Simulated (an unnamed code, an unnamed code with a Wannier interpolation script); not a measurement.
# G0W0 band structure of CaMg2Bi2 (P-3m1), part 2 of 2

Aim: the G0W0 bands of CaMg2Bi2 (P-3m1) along the symmetry lines, with the gap off the mesh.

unnamed code; LDA, Wannier functions and G0W0, plane waves, PAW. Known limits of the many-body steps: not at the basis limit; mesh may overstate the screening; no spin-orbit coupling; coarse k mesh.

So far. Step 4 (G0W0 at every point of the mesh: 6×6×2 mesh, 559 empty …): The gap on the mesh goes from 0.47 eV to 1.01 eV, a correction of +0.54 eV. Between the two edge states, bare exchange in place of the xc potential would open the gap by 4.49 eV, and correlation takes back 3.95 eV. Step 6 (LDA+SOC bands, for comparison): The gap by band count is 0.06 eV. The coupling has all but closed it or inverted the bands, so the difference from LDA may be no measure of the shift.

### Step 6. LDA+SOC bands, for comparison (continued)

Electronic bands along the path, in eV, zero at the top of the highest nominally filled band:

```
    point  band 57  band 58  band 59  band 60  band 61  band 62  band 63  band 64
        Γ    -0.01    -0.01     0.00     0.00     0.06     0.06     0.37     0.37
  halfway    -1.74    -1.74    -0.82    -0.82     0.69     0.69     1.24     1.24
        M    -2.21    -2.21    -1.57    -1.57     0.13     0.13     1.61     1.61
  halfway    -2.64    -2.64    -1.91    -1.91     1.14     1.14     1.45     1.45
        K    -2.64    -2.64    -2.22    -2.22     1.00     1.00     2.00     2.00
  halfway    -1.98    -1.98    -1.06    -1.06     1.18     1.18     1.61     1.61
        Γ    -0.01    -0.01     0.00     0.00     0.06     0.06     0.37     0.37
  halfway    -1.14    -1.14    -0.27    -0.27     0.40     0.40     0.99     0.99
        A    -0.96    -0.96    -0.61    -0.61     0.46     0.46     1.13     1.13
  halfway    -1.64    -1.64    -1.29    -1.29     0.80     0.80     1.46     1.46
        L    -1.98    -1.98    -1.20    -1.20     0.60     0.60     0.70     0.70
  halfway    -2.02    -2.02    -1.50    -1.50     0.85     0.85     1.12     1.12
        H    -1.96    -1.96    -1.64    -1.64     1.09     1.09     1.10     1.10
  halfway    -1.78    -1.78    -1.62    -1.62     1.22     1.22     1.42     1.42
        A    -0.96    -0.96    -0.61    -0.61     0.46     0.46     1.13     1.13
jump to L    -1.98    -1.98    -1.20    -1.20     0.60     0.60     0.70     0.70
  halfway    -2.09    -2.09    -1.41    -1.41     0.27     0.27     0.83     0.83
        M    -2.21    -2.21    -1.57    -1.57     0.13     0.13     1.61     1.61
jump to H    -1.96    -1.96    -1.64    -1.64     1.09     1.09     1.10     1.10
  halfway    -2.31    -2.31    -2.03    -2.03     1.46     1.46     1.53     1.53
        K    -2.64    -2.64    -2.22    -2.22     1.00     1.00     2.00     2.00
```

### Step 7. HSE06 bands, for comparison

This step: DFT, HSE06, plane waves, PAW.

Contents of input.yaml:

```yaml
crystal:
  lattice:
    - [4.73, 0.0, 0.0]
    - [-2.365, 4.0963001599, 0.0]
    - [0.0, 0.0, 7.68]
  atoms:
    - { symbol: Ca, position: [0.0, 0.0, 0.0] }
    - { symbol: Mg, position: [0.3333333333, 0.6666666667, 0.6299] }
    - { symbol: Mg, position: [0.6666666667, 0.3333333333, 0.3701] }
    - { symbol: Bi, position: [0.3333333333, 0.6666666667, 0.2422] }
    - { symbol: Bi, position: [0.6666666667, 0.3333333333, 0.7578] }
kpoints:
  mp_grid: { grid: [6, 6, 2] }
  band_path:
    path:
      - [[0.0, 0.0, 0.0], [0.5, 0.0, 0.0], [0.33333333, 0.33333333, 0.0], [0.0, 0.0, 0.0], [0.0, 0.0, 0.5], [0.5, 0.0, 0.5], [0.33333333, 0.33333333, 0.5], [0.0, 0.0, 0.5]]
      - [[0.5, 0.0, 0.5], [0.5, 0.0, 0.0]]
      - [[0.33333333, 0.33333333, 0.5], [0.33333333, 0.33333333, 0.0]]
    npoints: 10
hamiltonian:
  xc: hse06
scf:
  occupations: { method: fixed }
  n_extra_bands: 5
output:
  eigenvalues: true
```

On the command line:

```
> dft run input.yaml --threads 4 --pin off --max-ram 18432MiB --backend cpu --events-out ev --progress --plain --runs-dir out
```

It took 10 min on 4 threads of Arm Neoverse V2, shared host; peak memory 3 GiB; 39 min of CPU time.

This step gave:

```
filled bands         : 30
gap                  : 1.120 eV
valence top at       : Γ
conduction bottom at : Γ
least direct gap     : 1.120 eV
```

The gap stands +0.65 eV against LDA.

The electronic bands at the labelled points (eV, zero at the top of the highest nominally filled band):

```
    point  band 27  band 28  band 29  band 30  band 31  band 32  band 33  band 34
        Γ    -1.29    -0.12    -0.12     0.00     1.12     1.45     2.90     3.16
  halfway    -2.58    -1.67    -0.78    -0.78     1.83     2.44     3.62     3.65
        M    -2.92    -2.03    -2.00    -1.24     1.20     2.70     2.91     4.28
  halfway    -2.85    -2.77    -2.04    -1.76     2.32     2.59     3.26     3.69
        K    -3.75    -2.34    -2.34    -2.21     2.04     3.62     3.62     4.02
  halfway    -3.03    -2.01    -1.27    -0.85     2.49     2.92     3.03     3.54
        Γ    -1.29    -0.12    -0.12     0.00     1.12     1.45     2.90     3.16
  halfway    -1.17    -1.17    -0.34    -0.34     1.53     2.04     3.08     3.08
        A    -0.93    -0.93    -0.67    -0.67     1.65     2.17     2.98     2.98
  halfway    -1.83    -1.67    -1.49    -1.05     1.94     2.63     2.99     3.38
        L    -1.99    -1.93    -1.32    -1.25     1.68     1.76     2.16     2.69
  halfway    -2.62    -2.45    -1.55    -1.23     2.04     2.16     3.09     3.21
        H    -3.19    -3.07    -1.36    -1.36     2.25     2.25     3.59     3.71
  halfway    -1.95    -1.68    -1.63    -1.53     2.50     2.64     3.10     3.58
        A    -0.93    -0.93    -0.67    -0.67     1.65     2.17     2.98     2.98
jump to L    -1.99    -1.93    -1.32    -1.25     1.68     1.76     2.16     2.69
  halfway    -2.53    -1.97    -1.53    -1.28     1.33     1.89     3.12     3.41
        M    -2.92    -2.03    -2.00    -1.24     1.20     2.70     2.91     4.28
jump to H    -3.19    -3.07    -1.36    -1.36     2.25     2.25     3.59     3.71
  halfway    -3.59    -2.54    -1.85    -1.85     2.59     2.88     2.88     4.10
        K    -3.75    -2.34    -2.34    -2.21     2.04     3.62     3.62     4.02
```

### Step 8. What came out

| Property | Result |
| --- | --- |
| LDA gap | 0.47 eV |
| G0W0 gap over the zone | 1.01 eV, direct |
| least direct G0W0 gap, in the model | 1.01 eV |
| GW settings | 6×6×2 mesh, 559 empty bands, screening to 140 eV |
| known limits | not at the basis limit; mesh may overstate the screening; no spin-orbit coupling; coarse k mesh |

In words: The Wannier model follows the LDA bands to 4 meV r.m.s. near the gap. The G0W0 gap over the zone is 1.01 eV, direct, from Γ to Γ; on the mesh alone it is 1.01 eV, nearly the same. The valence width in the model goes from 4.32 eV to 4.31 eV. LDA+SOC gives a gap of 0.06 eV on the same path, a spin-orbit change of −0.41 eV that can't simply be added, since the bands may invert. HSE06 gives a gap of 1.12 eV on the same path. Bands and cutoff are finite, so the gap is not at the basis limit. The miss can reach some tenths of an eV and take either sign; the mesh is an error of its own. Above the frozen window of the model the interpolated levels need not meet the computed ones, even at points of the mesh. The 6×6×2 mesh is coarse for this cell (its supercell is 15 Å along the shortest edge). The RPA ε∞ on it, from the LDA start, is 31.80 and 48.33; such meshes misread the long-range screening, most where the gap is narrow. Where an edge is built on 6p states of lead, bismuth or thallium, scalar-relativistic gaps usually stand too wide, by a few tenths to over one eV. The RPA ε∞ on this mesh reaches over 25; with a narrow direct gap a coarse mesh can overstate it, and the correction is then too small.

[Paths, hosts, dates, memory and timing lines, banners, echoed tables and standing remarks are left out of the program output.]

[Logs are printed without paths, hosts, clocks, repeated set-up lines and the standing remarks that a program may print on its own settings, such as how far it seeks lower states.]

[Runs of the session that timed out or met a known fault of the program may be left out.]

[Hosts, paths, dates, database ids (printed as entryN), source tags and the programs' standing remarks are cut or masked in the printed files.]
